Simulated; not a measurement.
# The vacancy V_S in Li9S3N (Pm-3m) at charge 0

Aim: the structure, spin and electronic states of V_S in Li9S3N (Pm-3m) with charge 0. The model is a cell of 104 host atoms with 1 S taken out.

Calculated with an electronic-structure code; plane-wave PAW DFT, PBEsol; relaxation and single points of a defect supercell.

## 1. The starting structure

The cell holds 103 atoms: 72 Li, 23 S and 8 N. Its edges and angles: a = 10.909 Å, b = 10.909 Å, c = 10.909 Å, α = 90.0°, β = 90.0°, γ = 90.0°. It derives from Li9S3N (space group Pm-3m). Nearest the centre at fractional (0.250, 0.500, 0.750): Li16 at 2.48 Å, Li19 at 2.48 Å, Li44 at 2.48 Å, Li40 at 2.48 Å, Li48 at 2.48 Å, Li41 at 2.48 Å, Li17 at 2.48 Å, Li21 at 2.48 Å.

Known beforehand: the electronic dielectric constant, 4.54, and the static one, 11.18, from a response run on this crystal (DFPT, PBEsol) at that run's own cell.

The cell's shortest repeat is 10.9 Å.

## 2. Relaxing the atoms, PBEsol

Each atom starts 0.05 Å or so off its site in a random direction: a symmetric start keeps its symmetry, and would miss off-centre moves and Jahn–Teller distortions. Forces are taken at one point at (¼, ¼, ¼).

Input file q0.relax/input.yaml:

```yaml
crystal:
  lattice:
    - [5.45472802, 0.0, 0.0]
    - [0.0, 5.45472802, 0.0]
    - [0.0, 0.0, 5.45472802]
  atoms:
    - { symbol: Li, position: [0.78303726, 0.21696274, 0.78303726] }
    - { symbol: Li, position: [0.21696274, 0.21696274, 0.21696274] }
    - { symbol: Li, position: [0.78303726, 0.78303726, 0.78303726] }
    - { symbol: Li, position: [0.21696274, 0.78303726, 0.21696274] }
    - { symbol: Li, position: [0.78303726, 0.21696274, 0.21696274] }
    - { symbol: Li, position: [0.78303726, 0.78303726, 0.21696274] }
    - { symbol: Li, position: [0.5, 0.5, 0.5] }
    - { symbol: Li, position: [0.21696274, 0.78303726, 0.78303726] }
    - { symbol: Li, position: [0.21696274, 0.21696274, 0.78303726] }
    - { symbol: S, position: [0.5, 0.5, 0.0] }
    - { symbol: S, position: [0.0, 0.5, 0.5] }
    - { symbol: S, position: [0.5, 0.0, 0.5] }
    - { symbol: "N", position: [0.0, 0.0, 0.0] }
  supercell: [2, 2, 2]
  defects: [{ vacancy: 50 }]
basis:
  ecutwfc: 420
  xc_grid: 2
hamiltonian:
  xc: pbesol
kpoints:
  mp_grid: { grid: [1, 1, 1], shift: [0.25, 0.25, 0.25] }
scf:
  occupations: { method: fixed }
  max_iter: 60
output:
  forces: true
  charged_corrections: { epsilon: 4.54, static_epsilon: 11.18 }
relax:
  f_tol: 0.02
  max_steps: 80
  random_displacement: { amplitude: 0.05, seed: 3787 }
checkpoint:
  write: "../q0.relax.run"
  compress: false
  write_wavefunctions: true
  write_every: 100000
```

Started as:

```sh
dft run input.yaml --threads 4 --pin off --max-ram 7536MiB --backend cpu --events-out ev --progress --plain --runs-dir out
```

Numbers of over 12 decimals in the logs are rounded to 6 here.

Output:

```text
[... repeated set-up lines and file paths are left out, and long positions are rounded to six places ...]
Engine: dft, x86_64-unknown-linux-gnu
Pseudopotentials: kind: paw
Pseudopotential: Li, paw, valence charge 3, recommended cutoff 420 eV (normal), Li.paw
Pseudopotential: S, paw, valence charge 6, recommended cutoff 420 eV (normal), S.paw
Pseudopotential: N, paw, valence charge 5, recommended cutoff 420 eV (normal), N.paw
Functional definition: PBEsol
  exchange = pbesol_x
  correlation = pbesol_c
Crystal: 103 atoms, lattice volume = 1298.402 Å³
Basis set: ecut = 420 eV, 25413 PW (Γ), exchange–correlation on 150×150×150 points (8 copies of the dense FFT grid, shifted against one another)
Bands: 300, of which v1, the nominal top of the filled ones, is band 197 counted from 1 (196 counted from 0)
Symmetry: 1 space group operations
k-points: 1
Non-local potential: Li, projectors of the file, l = 0: 3, l = 1: 2, l = 2: 1
Non-local potential: S, projectors of the file, l = 0: 2, l = 1: 2, l = 2: 2
Non-local potential: N, projectors of the file, l = 0: 2, l = 1: 2, l = 2: 1
PAW form: soft (Blöchl's): semilocal exchange-correlation on the pseudo side does not see the compensation charge
PAW frozen core: S, regenerated for the run's functional, and the local potential with it (the file was generated under x = pbe(κ = 0.804, μ = 0.219515), c = pbe(β = 0.066725))
PAW frozen core: N, regenerated for the run's functional, and the local potential with it (the file was generated under x = pbe(κ = 0.804, μ = 0.219515), c = pbe(β = 0.066725))
PAW one-centre angular grid: Li, 110 points (default); XC on 64 Gauss nodes
PAW one-centre angular grid: S, 110 points (default); XC on 64 Gauss nodes
PAW one-centre angular grid: N, 110 points (default); XC on 64 Gauss nodes
Initial density: superposition of atomic densities (neutral atoms: chi_scale 0, normalization atom), corrected by the library's trained network
Initial wavefunctions: pseudopotential atomic-orbital guess
Functional: x = pbesol(κ = 0.804, μ = 0.123457), c = pbesol(β = 0.046)
SCF iter   1: F=—  HF=-38102.119511 eV  |F-HF|=—  |Δ(HF+E_count)|=         —  Δρ=5.72e-3  dr2=6.14e-1  ethr=1.77e-3  ⟨swp⟩=5.0  Hψ=889  notcnv=0  defer=101
preconditioner: auto → Resta (q_TF=auto, 2.237 Å⁻¹)  ε∞=3.3  [insulator: Δε(μ)=1.871 eV  Ē_g=10.685 eV  n_scr=250 (ndim 8)  ℏωp=16.3 eV  f_vac=0.000  ε∞_Penn≈3.3]
SCF iter   2: F=—  HF=-38101.894745 eV  |F-HF|=—  |Δ(HF+E_count)|=   2.25e-1  Δρ=2.47e-3  dr2=9.73e-2  ethr=1.56e-4  ⟨swp⟩=2.0  Hψ=412  notcnv=0  defer=101
SCF iter   3: F=—  HF=-38101.870006 eV  |F-HF|=—  |Δ(HF+E_count)|=   2.47e-2  Δρ=1.18e-3  dr2=2.82e-2  ethr=2.47e-5  ⟨swp⟩=2.0  Hψ=305  notcnv=0  defer=101
SCF iter   4: F=—  HF=-38101.863129 eV  |F-HF|=—  |Δ(HF+E_count)|=   6.88e-3  Δρ=3.32e-4  dr2=2.00e-3  ethr=7.16e-6  ⟨swp⟩=2.0  Hψ=305  notcnv=0  defer=101
SCF iter   5: F=—  HF=-38101.861879 eV  |F-HF|=—  |Δ(HF+E_count)|=   1.25e-3  Δρ=1.44e-4  dr2=3.55e-4  ethr=5.07e-7  ⟨swp⟩=2.0  Hψ=396  notcnv=0  defer=101
SCF iter   6: F=—  HF=-38101.861827 eV  |F-HF|=—  |Δ(HF+E_count)|=   5.18e-5  Δρ=6.26e-5  dr2=5.99e-5  ethr=9.01e-8  ⟨swp⟩=2.0  Hψ=303  notcnv=0  defer=101
SCF iter   7: F=-38101.861818 eV  HF=-38101.861818 eV  |F-HF|=3.05e-7  |Δ(HF+E_count)|=   8.54e-6  Δρ=1.39e-5  dr2=2.72e-6  ethr=2.54e-9  ⟨swp⟩=2.0  Hψ=732  notcnv=0
SCF 1 converged in 7 iterations: F = -38101.861818 eV  dr2 = 2.72e-6
  greatest PAW one-centre occupation: 1.000 electrons in one spin orbital (limit 2), on the Li atom at site 17 (counted from 0), in its partial waves of l = 0
relax step   1: F+E_penalty+E_count = -38101.86181815 eV  Δ(F+E_penalty+E_count) = +0.000e0 eV  max|allowed force component| = 5.071e-1 eV/Å  Δτ_max = 0.0000 Å  (7 SCF iters, dr2 threshold 1.00e-5 eV, accepted)
[... the SCF cycles and remarks between the steps are left out from here to the last step ...]
relax step   2: F+E_penalty+E_count = -38102.38174771 eV  Δ(F+E_penalty+E_count) = -5.199e-1 eV  max|allowed force component| = 3.292e-1 eV/Å  Δτ_max = 0.1435 Å  (7 SCF iters, dr2 threshold 1.61e-5 eV, accepted)
relax step   3: F+E_penalty+E_count = -38102.51820332 eV  Δ(F+E_penalty+E_count) = -1.365e-1 eV  max|allowed force component| = 1.282e-2 eV/Å  Δτ_max = 0.0546 Å  (6 SCF iters, dr2 threshold 6.78e-6 eV, accepted)
iter 1 solved again at ethr=6.34e-10 eV; its pass at ethr=3.10e-3 eV (dr2=2.50e-6 eV) is discarded
SCF iter   1: F=—  HF=-38102.518119 eV  |F-HF|=—  |Δ(HF+E_count)|=         —  Δρ=1.28e-5  dr2=2.50e-6  ethr=6.34e-10  ⟨swp⟩=1.0  Hψ=679  notcnv=0  defer=97
SCF iter   2: F=—  HF=-38102.518205 eV  |F-HF|=—  |Δ(HF+E_count)|=   8.57e-5  Δρ=6.01e-6  dr2=5.18e-7  ethr=6.34e-10  ⟨swp⟩=2.0  Hψ=398  notcnv=0  defer=97
SCF iter   3: F=—  HF=-38102.518205 eV  |F-HF|=—  |Δ(HF+E_count)|=   4.59e-9  Δρ=2.99e-6  dr2=1.23e-7  ethr=1.32e-10  ⟨swp⟩=2.0  Hψ=302  notcnv=0  defer=97
SCF iter   4: F=-38102.518205 eV  HF=-38102.518205 eV  |F-HF|=5.01e-9  |Δ(HF+E_count)|=   7.42e-8  Δρ=9.78e-7  dr2=1.66e-8  ethr=2.54e-11  ⟨swp⟩=3.0  Hψ=698  notcnv=0
SCF 4 converged in 4 iterations: F = -38102.518205 eV  dr2 = 1.66e-8
relax step   4: F+E_penalty+E_count = -38102.51820480 eV  Δ(F+E_penalty+E_count) = -1.482e-6 eV  max|allowed force component| = 1.282e-2 eV/Å  Δτ_max = 0.0000 Å  (4 SCF iters, accepted)
NSCF: frozen V_eff on 1 k-points
the band table was solved once a step of the walk had ended and its energy, with any forces and stress, was formed, with the checks that follow a solve (1464 applications of the Hamiltonian). They found nothing against the state; [...]
SCF converged after 4 iterations
Free energy (F): -38102.518205 eV
Harris-Foulkes:  -38102.518205 eV  (|F-HF|=5.01e-9)
Internal energy: -38102.518205 eV  (E = F + TS)
E sigma→0 (E₀):  -38102.518205 eV
Fermi energy:    4.762573 eV
--- Per-component energies (eV) ---
  E_band       = -5992.448362
  E_kinetic    = 5142.701577
  E_local      = -12953.034326  (includes V_loc(G=0)·N_el)
  E_nonlocal   = -1363.914124
  E_hartree    = 3982.586015
  E_xc         = -3501.326593
  E_vxc        = -3676.261631  (∫ρ·V_xc dr)
  E_paw        = -15826.398770  (= ΣΔE_a)
  E_vpaw       = -1107.112436  (= ΣTr[D̂ρ^β])
  E_aug_tail   = 0.002056  (compensation charges beyond the density's cutoff)
  E_ewald      = -13584.783664
  E_core_change = 1.649625  (= ΣΔE_core)
  E_smearing   = -0.000000  (= −TS)
  E_closure    = -0.000000  (closes the sum)
  Σ components = -38102.518205   (vs F -38102.518205, Δ=0.00e0)
--- Forces (eV/Å), atoms counted from 1 ---
  atom   1  Li    -0.00138834    -0.00024384     0.00209480
  atom   2  Li    -0.00590402    -0.00074469    -0.00289258
  [... 13 atoms left out ...]
  atom  16  Li     0.00560116     0.00304258     0.00459147
  atom  17  Li    -0.00405775     0.00239831    -0.00738695
  [... 1 atom left out ...]
  atom  19  Li     0.01040340     0.00141922    -0.00812333
  atom  20  Li    -0.00047634    -0.00302096    -0.00014839
  atom  21  Li    -0.01051066    -0.00594027     0.00869620
  [... 18 atoms left out ...]
  atom  40  Li     0.00228771    -0.00352951     0.00559271
  atom  41  Li    -0.00784432     0.00346620    -0.00966497
  [... 2 atoms left out ...]
  atom  44  Li     0.00176699    -0.00202923    -0.00442949
  [... 1 atom left out ...]
  atom  46  Li     0.00543286     0.00112313     0.00142715
  [... 1 atom left out ...]
  atom  48  Li    -0.00233858     0.00083034     0.00409069
  [... 55 atoms left out ...]
  max |Σ_I F_I| component: 2.31e-5 eV/Å
--- Band table (eV) ---
  k-point 0: bands = ["-41.7047", "-41.7031", "-41.7023", "-41.7003", [... 292 left out ...] "11.5837", "11.6154", "11.6748", "11.6971"]
--- Relaxed structure (4 steps of the walk, 4 accepted, 0 SCFs on fresh bases) ---
  F+E_penalty+E_count = -38102.51820480 eV   max|allowed force component| = 1.282e-2 eV/Å
  atoms:
    - { symbol: Li, position: [0.391616, 0.108886, 0.390664] }
    - { symbol: Li, position: [0.108417, 0.108874, 0.108978] }
    [... 13 atoms left out ...]
    - { symbol: Li, position: [0.389918, 0.389905, 0.889609] }
    - { symbol: Li, position: [0.110726, 0.390826, 0.610541] }
    [... 1 atom left out ...]
    - { symbol: Li, position: [0.389297, 0.390721, 0.610583] }
    - { symbol: Li, position: [0.249925, 0.239238, 0.750009] }
    - { symbol: Li, position: [0.111007, 0.391196, 0.889161] }
    [... 18 atoms left out ...]
    - { symbol: Li, position: [0.388849, 0.609202, 0.888737] }
    - { symbol: Li, position: [0.110075, 0.609886, 0.610421] }
    [... 2 atoms left out ...]
    - { symbol: Li, position: [0.389508, 0.610118, 0.609993] }
    [... 1 atom left out ...]
    - { symbol: Li, position: [0.249247, 0.761108, 0.749456] }
    [... 1 atom left out ...]
    - { symbol: Li, position: [0.109733, 0.610350, 0.889626] }
    [... 55 atoms left out ...]
```

It took 51 s on 4 threads of Intel Xeon 6975P-C (Granite Rapids), shared host; peak memory 2.4 GiB; 3 min of CPU time.

Relaxation path:

```
step  energy less that of the first step (eV)  largest force component (eV/Å)
   1                                   0.0000                          0.5071
   2                                  -0.5199                          0.3292
   3                                  -0.6564                          0.0128
   4                                  -0.6564                          0.0128
```

The atoms that moved most (Å, from the sites as typed, ahead of the random displacement, the mean shift of all atoms taken out):

```
atom      dx      dy      dz  length
Li20   0.001  -0.120   0.002   0.120
Li46  -0.007   0.119  -0.004   0.119
Li40  -0.027   0.005  -0.028   0.040
Li21   0.029  -0.006  -0.024   0.038
Li17   0.026  -0.010   0.025   0.037
Li19  -0.023  -0.011   0.025   0.036
Li41   0.019   0.013   0.023   0.033
Li16  -0.016  -0.020  -0.019   0.032
```

The largest force component ends at 0.0128 eV/Å, within the tolerance of 0.02 eV/Å. The energy fell by 0.66 eV, counted from the randomly displaced start.

The atoms nearest to the centre after the run:

```
atom  distance (Å)
Li40         2.450
Li21         2.452
Li17         2.458
Li19         2.458
Li41         2.467
Li16         2.468
Li44         2.468
Li48         2.472
```

(Continued in part 2 of 2.)

[Logs are printed without paths, hosts, clocks, repeated set-up lines and the standing remarks that a program may print on its own settings, such as how far it seeks lower states.]

[Hosts, paths, dates, database ids (printed as entryN), source tags and the programs' standing remarks are cut or masked in the printed files.]

[A defect's name tells the site on which it was built; relaxed atoms can leave that site.]

[For some hosts the program warned that the k-mesh of the response run may be too coarse for force constants and the static dielectric constant; such warnings are not shown here.]
